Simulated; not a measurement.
Entries from a set of simulations; values are calculated unless marked as measured.

**H_F in NaAsF6 from one Python script**

The cell holds 64 atoms: 8 Na, 8 As, 47 F and 1 H. Cell: a = 11.316 Å, b = 11.316 Å, c = 11.316 Å, α = 56.8°, β = 56.8°, γ = 56.8°. It derives from NaAsF6 (space group R-3). Nearest the centre at fractional (0.462, 0.326, 0.605): H12 at 0.15 Å, As58 at 1.81 Å, Na9 at 2.36 Å, F48 at 2.43 Å, F35 at 2.47 Å, F30 at 2.57 Å, F21 at 2.60 Å, F47 at 3.19 Å.

- method: plane-wave PAW DFT, PBEsol; Python script: charge states of a defect supercell, host, and levels with image-charge correction and alignment
- program: unnamed code
- settings: 1x1x1 shifted 0.25 0.25 0.25 k-mesh, twin task dl-85155015ca46c443
- cost: 1 run, 46 min in all on 4 threads of Arm Neoverse V1, shared host (the runs of this entry)
- notes: The program calls the alignment of potentials doubtful for this cell, and part of the corrections rests on it. Only the listed charges were run, so further levels can’t show. What this leaves open: one k-point off the zone centre stands for the whole zone; PBEsol makes the gap too small and tends to spread out bound carriers; where a gas molecule sets a chemical potential or the host’s formation energy, its binding is uncorrected.
- gap of the host: 5.56 eV
- level (plus 1/0): 2.46 eV from the valence top
- level (0/minus 1): 5.70 eV from the valence top, at or inside a band

Between neighbouring charges the script places (+1/0) at 2.46 eV above the valence top, in a gap of 5.56 eV. (0/−1) falls at or inside a band, where the carrier may not be bound to the defect.

[Hosts, paths, dates, database ids (printed as entryN), source tags and the programs' standing remarks are cut or masked in the printed files.]
